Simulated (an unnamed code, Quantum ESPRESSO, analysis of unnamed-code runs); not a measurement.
**Li2O (Fm-3m):V_Li, transition levels from a 81-atom cell**

At which Fermi levels does V_Li in Li2O (Fm-3m) change its charge? Model: a cell of 81 host atoms with 1 Li taken out.

Main program and level: unnamed code; plane-wave PAW DFT, PBEsol.

## (1) Set-up

The cell holds 80 atoms: 53 Li and 27 O. Its edges and angles: a = 9.719 Å, b = 9.719 Å, c = 9.719 Å, α = 60.0°, β = 60.0°, γ = 60.0°. It derives from Li2O (space group Fm-3m). Nearest the centre at fractional (0.250, 0.583, 0.583): O53 at 1.98 Å, O26 at 1.98 Å, O44 at 1.98 Å, O50 at 1.98 Å, Li25 at 2.29 Å, Li40 at 2.29 Å, Li16 at 2.29 Å, Li22 at 2.29 Å.

As a file:

```xyz
80
Lattice="0.0000 6.8726 6.8726 6.8726 0.0000 6.8726 6.8726 6.8726 0.0000" Properties=species:S:1:pos:R:3 pbc="T T T"
Li    3.4363    3.4363    3.4363
Li    1.1454    1.1454    1.1454
O     0.0000    0.0000    0.0000
Li    5.7272    5.7272    3.4363
Li    3.4363    3.4363    1.1454
O     2.2909    2.2909    0.0000
Li    8.0180    8.0180    3.4363
Li    5.7272    5.7272    1.1454
O     4.5817    4.5817    0.0000
Li    5.7272    3.4363    5.7272
Li    3.4363    1.1454    3.4363
O     2.2909    0.0000    2.2909
Li    5.7272    3.4363    3.4363
O     4.5817    2.2909    2.2909
Li   10.3089    8.0180    5.7272
Li    8.0180    5.7272    3.4363
O     6.8726    4.5817    2.2909
Li    8.0180    3.4363    8.0180
Li    5.7272    1.1454    5.7272
O     4.5817    0.0000    4.5817
Li   10.3089    5.7272    8.0180
Li    8.0180    3.4363    5.7272
O     6.8726    2.2909    4.5817
Li   12.5997    8.0180    8.0180
Li   10.3089    5.7272    5.7272
O     9.1634    4.5817    4.5817
Li    3.4363    5.7272    5.7272
Li    1.1454    3.4363    3.4363
O     0.0000    2.2909    2.2909
Li    5.7272    8.0180    5.7272
Li    3.4363    5.7272    3.4363
O     2.2909    4.5817    2.2909
Li    8.0180   10.3089    5.7272
Li    5.7272    8.0180    3.4363
O     4.5817    6.8726    2.2909
Li    5.7272    5.7272    8.0180
Li    3.4363    3.4363    5.7272
O     2.2909    2.2909    4.5817
Li    8.0180    8.0180    8.0180
Li    5.7272    5.7272    5.7272
O     4.5817    4.5817    4.5817
Li   10.3089   10.3089    8.0180
Li    8.0180    8.0180    5.7272
O     6.8726    6.8726    4.5817
Li    8.0180    5.7272   10.3089
Li    5.7272    3.4363    8.0180
O     4.5817    2.2909    6.8726
Li   10.3089    8.0180   10.3089
Li    8.0180    5.7272    8.0180
O     6.8726    4.5817    6.8726
Li   12.5997   10.3089   10.3089
Li   10.3089    8.0180    8.0180
O     9.1634    6.8726    6.8726
Li    3.4363    8.0180    8.0180
Li    1.1454    5.7272    5.7272
O     0.0000    4.5817    4.5817
Li    5.7272   10.3089    8.0180
Li    3.4363    8.0180    5.7272
O     2.2909    6.8726    4.5817
Li    8.0180   12.5997    8.0180
Li    5.7272   10.3089    5.7272
O     4.5817    9.1634    4.5817
Li    5.7272    8.0180   10.3089
Li    3.4363    5.7272    8.0180
O     2.2909    4.5817    6.8726
Li    8.0180   10.3089   10.3089
Li    5.7272    8.0180    8.0180
O     4.5817    6.8726    6.8726
Li   10.3089   12.5997   10.3089
Li    8.0180   10.3089    8.0180
O     6.8726    9.1634    6.8726
Li    8.0180    8.0180   12.5997
Li    5.7272    5.7272   10.3089
O     4.5817    4.5817    9.1634
Li   10.3089   10.3089   12.5997
Li    8.0180    8.0180   10.3089
O     6.8726    6.8726    9.1634
Li   12.5997   12.5997   12.5997
Li   10.3089   10.3089   10.3089
O     9.1634    9.1634    9.1634
```

Screening for the image-charge correction: ε∞ = 2.94, ε0 = 7.43, from a response run on this crystal (DFPT, PBEsol, ph.x of Quantum ESPRESSO) at that run's own cell.

The cell's shortest repeat is 9.7 Å.

## (2) the unnamed code: the charge states

Each charge needs its own total energy at its own relaxed structure. The first state starts from small random displacements of the atoms near the defect, and the others from the structure of a charge already relaxed. A uniform background keeps charged cells neutral.

Method: plane-wave PAW DFT, PBEsol. One state in full; the table below says how the others differ.

Contents of input.yaml:

```yaml
crystal:
  lattice:
    - [0.0, 6.8725859232, 6.8725859232]
    - [6.8725859232, 0.0, 6.8725859232]
    - [6.8725859232, 6.8725859232, 0.0]
  atoms:
    - { symbol: Li, position: [0.25, 0.25, 0.25] }
    - { symbol: Li, position: [0.0833333333, 0.0833333333, 0.0833333333] }
[... 13 atom lines left out ...]
    - { symbol: Li, position: [0.0857274575, 0.4160275697, 0.7538790288] }
[... 5 atom lines left out ...]
    - { symbol: Li, position: [0.0783409521, 0.7506001285, 0.421862773] }
[... 2 atom lines left out ...]
    - { symbol: Li, position: [0.079516729, 0.7476167413, 0.7556945592] }
    - { symbol: O, position: [0.0029224029, 0.6660891182, 0.6609496518] }
[... 3 atom lines left out ...]
    - { symbol: Li, position: [0.5772061621, 0.2518734544, 0.584270525] }
[... 8 atom lines left out ...]
    - { symbol: Li, position: [0.5826394864, 0.5820747587, 0.5793619024] }
    - { symbol: Li, position: [0.4175983997, 0.4107204, 0.4206110729] }
[... 2 atom lines left out ...]
    - { symbol: Li, position: [0.4143234881, 0.4137983319, 0.7490258153] }
    - { symbol: O, position: [0.3305491859, 0.3292587992, 0.6716859232] }
[... 4 atom lines left out ...]
    - { symbol: Li, position: [0.4203890322, 0.7529323051, 0.4112981323] }
    - { symbol: O, position: [0.3356280669, 0.6697056786, 0.3341452471] }
[... 2 atom lines left out ...]
    - { symbol: O, position: [0.3365708837, 0.670499702, 0.664305947] }
[... 26 atom lines left out ...]
    - { symbol: O, position: [0.6666666667, 0.6666666667, 0.6666666667] }
total_charge: -1
basis:
  ecutwfc: 420
  xc_grid: 2
hamiltonian:
  xc: pbesol
  pseudopotentials: { kind: paw, paw: { folder: soft_1 }, xc_functional: pbe }
kpoints:
  mp_grid: { grid: [1, 1, 1], shift: [0.25, 0.25, 0.25] }
scf:
  occupations: { method: fixed }
  max_iter: 100
output:
  forces: true
  eigenvalues: unsolved
  write_density: true
  write_potential: true
  volumetric_format: npy
relax:
  f_tol: 0.02
  max_steps: 70
```

Launch:

```
> dft run input.yaml --threads 4 --pin off --max-ram 16015MiB --backend cpu --events-out ev --progress --plain --runs-dir out
```

Numbers of over 12 decimals in the logs are rounded to 6 here.

What it wrote:

```text
[... repeated set-up lines and file paths are left out, and long positions are rounded to six places ...]
settings of this run that can trade accuracy for cost: output.eigenvalues: unsolved. Do not mix this run's numbers with those of runs without the same settings; the input reference describes each key
The last accepted step is kept in <dir> (removed where the run ends without a failure and the disk answers)
Engine: dft, x86_64-unknown-linux-gnu
Pseudopotentials: kind: paw
Pseudopotential: Li, paw, valence charge 3, recommended cutoff 420 eV (normal), soft_1/Li.paw
Pseudopotential: O, paw, valence charge 6, recommended cutoff 420 eV (normal), soft_1/O.paw
Functional definition: PBEsol
  exchange = pbesol_x
  correlation = pbesol_c
Crystal: 80 atoms, lattice volume = 649.218 Å³
Basis set: ecut = 420 eV, 12627 PW (Γ), exchange–correlation on 144×144×144 points (8 copies of the dense FFT grid, shifted against one another)
Bands: 241, of which v1, the nominal top of the filled ones, is band 161 counted from 1 (160 counted from 0)
Symmetry: 1 space group operations
Space group: P1 (ITA 1), of the structure as read, at distance tolerance 8.7e-5 Å
k-points: 1
Non-local potential: Li, projectors of the file, l = 0: 3, l = 1: 2, l = 2: 1
Non-local potential: O, projectors of the file, l = 0: 2, l = 1: 2, l = 2: 1
PAW form: soft (Blöchl's): semilocal exchange-correlation on the pseudo side does not see the compensation charge
PAW frozen core: O, regenerated for the run's functional, and the local potential with it (the file was generated under x = pbe(κ = 0.804, μ = 0.219515), c = pbe(β = 0.066725))
[...]
atom  40  Li    -0.00342837     0.00004097     0.00081616
  [... 2 atoms left out ...]
  atom  43  Li     0.00142767    -0.00045677    -0.00076976
  atom  44  O      0.00508176    -0.00486892     0.00444738
  [... 4 atoms left out ...]
  atom  49  Li     0.00128709    -0.00225798     0.00581855
  atom  50  O      0.00429096     0.00321781    -0.00602999
  [... 2 atoms left out ...]
  atom  53  O     -0.00559031    -0.00307706    -0.00456655
  [... 27 atoms left out ...]
  max |Σ_I F_I| component: 1.57e-5 eV/Å
--- Band table (eV) ---
  k-point 0: bands = ["-39.4571", "-39.4159", "-39.4063", "-39.4060", [... 233 left out ...] "16.1617", "16.2247", "16.2743", "16.3115"]
--- Relaxed structure (5 steps of the walk, 5 accepted, 0 SCFs on fresh bases) ---
  F+E_penalty+E_count = -25977.14809696 eV   max|allowed force component| = 9.102e-3 eV/Å
  atoms:
    - { symbol: Li, position: [0.247179, 0.250671, 0.251005] }
    - { symbol: Li, position: [0.082637, 0.083968, 0.084321] }
[...]
- { symbol: Li, position: [0.100929, 0.433936, 0.732993] }
[...]
- { symbol: Li, position: [0.100807, 0.732639, 0.434270] }
[...]
- { symbol: Li, position: [0.100450, 0.732795, 0.733310] }
    - { symbol: O, position: [-0.015362, 0.671597, 0.672119] }
[...]
- { symbol: Li, position: [0.399402, 0.433956, 0.434430] }
    [... 2 atoms left out ...]
    - { symbol: Li, position: [0.400176, 0.433178, 0.733449] }
    - { symbol: O, position: [0.338576, 0.317670, 0.672053] }
    [... 4 atoms left out ...]
    - { symbol: Li, position: [0.399918, 0.732864, 0.433846] }
    - { symbol: O, position: [0.338560, 0.671604, 0.318152] }
    [... 2 atoms left out ...]
    - { symbol: O, position: [0.338507, 0.671551, 0.671998] }
    [... 27 atoms left out ...]
settings of this run that can trade accuracy for cost: output.eigenvalues: unsolved. Do not mix this run's numbers with those of runs without the same settings; the input reference describes each key
[key lines of the parts left out:]
SCF converged after 3 iterations
Free energy (F): -25977.148097 eV
Fermi energy:    2.844093 eV
```

The job ended after 33 s (4 threads of Intel Xeon Platinum 8488C (Sapphire Rapids), shared host; peak memory 1.1 GiB).

The runs, on 4 threads of Intel Xeon Platinum 8488C (Sapphire Rapids), shared host:

```csv
charge,moment held (μB),k-points,occupations,outcome,force calls,largest force component (eV/Å),time
−1,no spin,"one point at (¼, ¼, ¼)",fixed,converged,5,0.0091,33 s
+1,no spin,"one point at (¼, ¼, ¼)",fixed,not converged,-,-,34 s
+1,no spin,"one point at (¼, ¼, ¼)",0.01 eV wide,converged,3,0.011,25 s
+1,2,"one point at (¼, ¼, ¼)",fixed,converged,2,0.016,43 s
0,1,"one point at (¼, ¼, ¼)",fixed,converged,4,0.0093,1.7 min
```

## (3) Corrections and levels

A charged cell interacts with its periodic copies and the background. The energy of a point charge, screened by the host's static dielectric constant, removes the leading part. The potential at far atoms (Gaussian weight of 0.7 Å), less the host's and less the model's, gives a shift, which enters times the charge.

The host is the defect-free supercell at the same k-points; band edges come from the unit cell, dense mesh. Chemical potentials: Li (bcc) and O (O2 molecule), in the same program.

unnamed code, by state, in eV:

```csv
charge,moment (μB),"energy over the host, electrons at the valence top",point-charge term,shift at far sites,its spread,correction
−1,0,206.475,0.323,-0.046,0.083,0.369
+1,0,206.750,0.323,-0.264,0.059,0.060
+1,2,206.692,0.323,-0.260,0.063,0.064
0,1,206.568,0.000,-0.153,0.072,0.000
```

Potentials at atomic sites for charge −1, some of the atoms:

```csv
atom,"distance from the model charge, at the starting site (Å)",potential less the host's (eV),point-charge model (eV)
Li22,2.050,0.294,0.325
Li43,2.064,0.289,0.319
Li21,3.246,-0.065,0.018
Li36,3.247,-0.067,0.018
Li69,3.250,-0.067,0.018
O32,3.793,-0.022,-0.047
O12,3.795,-0.022,-0.047
Li5,3.943,-0.126,-0.057
Li34,4.000,-0.129,-0.061
Li27,4.504,-0.027,-0.105
O74,4.992,-0.185,-0.090
Li19,5.119,-0.174,-0.102
Li31,5.121,-0.173,-0.102
Li61,5.123,-0.175,-0.103
Li57,5.610,-0.171,-0.109
O59,5.946,-0.036,-0.133
```

Levels between the charges obtained, the lowest state of each, in eV from the valence top:

```csv
level,corrected,uncorrected
(+1/0),-0.187,-0.124
(0/−1),0.275,-0.094
```

Limit set by the element alone; other compounds of these elements are not counted. Chemical potentials from the elements' reference states: Li 0.00 eV, O -5.60 eV. Formation energies (Li-rich), with the Fermi level at the valence top and at the conduction bottom (gap 4.88 eV):

```csv
charge,at valence top (eV),at conduction bottom (eV),correction included (eV)
+1,3.76,8.63,0.06
0,3.57,3.57,0.00
−1,3.84,-1.03,0.37
```

| Fermi level (eV) | lowest formation energy (eV) |
| --- | --- |
| 0.00 | 3.57 |
| 0.44 | 3.40 |
| 0.89 | 2.96 |
| 1.33 | 2.52 |
| 1.77 | 2.07 |
| 2.21 | 1.63 |
| 2.66 | 1.18 |
| 3.10 | 0.74 |
| 3.55 | 0.30 |
| 3.99 | -0.15 |
| 4.43 | -0.59 |
| 4.88 | -1.03 |

Limit set by the element alone; other compounds of these elements are not counted. Chemical potentials from the elements' reference states: O 0.00 eV, Li -2.80 eV. Formation energy by charge state (O-rich; gap 4.88 eV):

```csv
charge,at valence top (eV),at conduction bottom (eV),correction included (eV)
+1,0.96,5.83,0.06
0,0.77,0.77,0.00
−1,1.05,-3.83,0.37
```

Fermi level (eV), lowest formation energy (eV) and a bar from the least value:
```
     0.00       0.77 ##############################
     0.44       0.60 #############################
     0.89       0.16 ##########################
     1.33      -0.28 #######################
     1.77      -0.72 ####################
     2.21      -1.17 #################
     2.66      -1.61 ##############
     3.10      -2.06 ############
     3.55      -2.50 #########
     3.99      -2.94 ######
     4.43      -3.39 ###
     4.88      -3.83
```

## (4) Outcome

```json
{
 "gap of the host": "4.88 eV",
 "formation energy at charge minus 1, Fermi level at the valence top, the exchanged atoms from their elements": "3.84 eV"
}
```

In words: With the unnamed code, V_Li has (0/−1) at 0.28 eV from the valence top, in doubt (see the remarks), in a gap of 4.88 eV (charges −1 to +1 were run). The largest correction, 0.369 eV at charge −1, is 0.323 eV from the point charge and 0.046 eV from the shift. Of the steps between neighbouring charges, (+1/0) (-0.19 eV) lies outside the gap. Where such a step puts a carrier into a host band, it costs more at these k-points than at the band edge (no band-filling term is applied), and its value means little; where the carrier stays bound, the too small gap or a large relaxation puts the step outside. (0/−1) stands at 0.28 eV corrected and at 0.06 eV with the shift of the neutral cell alone; the second value is within 0.25 eV of a band edge or past it. The correction assumes a bound carrier. At charge 0 and +1 the lowest empty level stands within 0.1 eV of the host's valence top or under it, so that hole isn't clearly bound. Under Li-rich conditions the lowest formation energy of the charges run is negative for Fermi levels from 3.85 to 4.88 eV. Under O-rich conditions the lowest formation energy of the charges run is negative for Fermi levels from 1.05 to 4.88 eV. Where the chemical potentials rest on the O2 molecule, as in the limit rich in that element, it is taken at 0 K, with no correction of the binding and no zero-point energy. Limits: one k-point off the zone centre stands for the whole zone; the host was not tested for a distortion of lower energy; PBEsol makes the gap too small and tends to spread out bound carriers.

[Logs are printed without paths, hosts, clocks, repeated set-up lines and the standing remarks that a program may print on its own settings, such as how far it seeks lower states.]

[Hosts, paths, dates, database ids (printed as entryN), source tags and the programs' standing remarks are cut or masked in the printed files.]

[Where a table of states has a column of steps, it counts the stored structures, which are thinned; the runs took as many ionic steps or more.]

[For some hosts the program warned that the k-mesh of the response run may be too coarse for force constants and the static dielectric constant; such warnings are not shown here.]

[This study's Quantum ESPRESSO runs used version 7.5.]
